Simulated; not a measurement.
Consider FeCO3 (Siderite), space group R-3c.

It takes space group R-3c (No. 167, trigonal). The conventional cell has a = 4.689 Å, b = 4.689 Å, c = 15.373 Å, α = 90.00°, β = 90.00°, γ = 120.00°. Nearest to Fe lie 6 O at 2.14 Å. Nearest to C lie 3 O at 1.29 Å. O has 1 C at 1.29 Å and 2 Fe at 2.14 Å nearest. Farther neighbours and most contacts between anions are not listed.

```xyz
10
Lattice="2.3443 1.3535 5.1243 -2.3443 1.3535 5.1243 0.0000 -2.7070 5.1243" Properties=species:S:1:pos:R:3 pbc="T T T"
Fe    0.0000    0.0000    0.0000
Fe    0.0000    0.0000    7.6865
C     0.0000    0.0000    3.8432
C     0.0000    0.0000   11.5297
O    -1.0582    1.3535    8.9676
O    -0.6431   -1.5932    8.9676
O     1.7013    0.2397    8.9676
O     1.0582   -1.3535    6.4054
O     0.6431    1.5932    6.4054
O    -1.7013   -0.2397    6.4054
```

Computed with an electronic-structure code: PBE with U = 4.5 eV on Fe d; plane-wave spin-polarised DFT, collinear, PAW, self-consistent single point; PAW set soft_1. Run with cutoff 420 eV, 6×6×6 k-mesh, Fermi-Dirac occupations, smearing width 0.05 eV, initial order ferro ++, supercell matrix ([1, 0, 0], [0, 1, 0], [0, 0, 1]), start orbitals atoms, PAW set soft 1, starting moments 4 4 0 0 0 0 0 0 0 0 μB. The run is spin-polarised. Functional: PBE with U = 4.5 eV on Fe d. The cell is a database entry; whether it is the phase that this substance takes at low temperature was not checked, so the results belong to this structure alone.

In doubt: warnings of the run leave room for a lower electronic state, so energies may not be the lowest and differences between runs may mislead.

**Question.** What does the calculation give for the site moment?

The site moments add up to 7.22 μB, near the cell's 8.00 μB; the rest lies between the atoms. Symmetry leaves 3 kinds of site among the 10 atoms, and equivalent atoms carry values of equal size. Of the site moment by atom, the largest in size is 3.49 μB, on Fe1.

Site moment by atom:

| atom | site moment (μB) |
| --- | --- |
| Fe1 | 3.49 |
| Fe2 | 3.49 |
| C3 | 0.01 |
| C4 | 0.01 |
| O5 | 0.04 |
| O6 | 0.04 |
| O7 | 0.04 |
| O8 | 0.04 |
| O9 | 0.04 |
| O10 | 0.04 |

Run time: 5.1 min on 4 threads of Arm Neoverse V2, shared host (SCF, PBE+U, spin-polarised, FeCO3, 10 atoms, k-mesh 6×6×6, cutoff 420 eV).

[Logs and program files are shortened in this print: banners, set-up blocks, solver, clock and traceback lines can be left out without a mark of their own.]

[Logs are printed without paths, hosts, clocks, repeated set-up lines and the standing remarks that a program may print on its own settings, such as how far it seeks lower states.]

[Hosts, paths, dates, database ids (printed as entryN), source tags and the programs' standing remarks are cut or masked in the printed files.]

[Where a cell is said to come from a database of computed structures, the database is the Materials Project.]
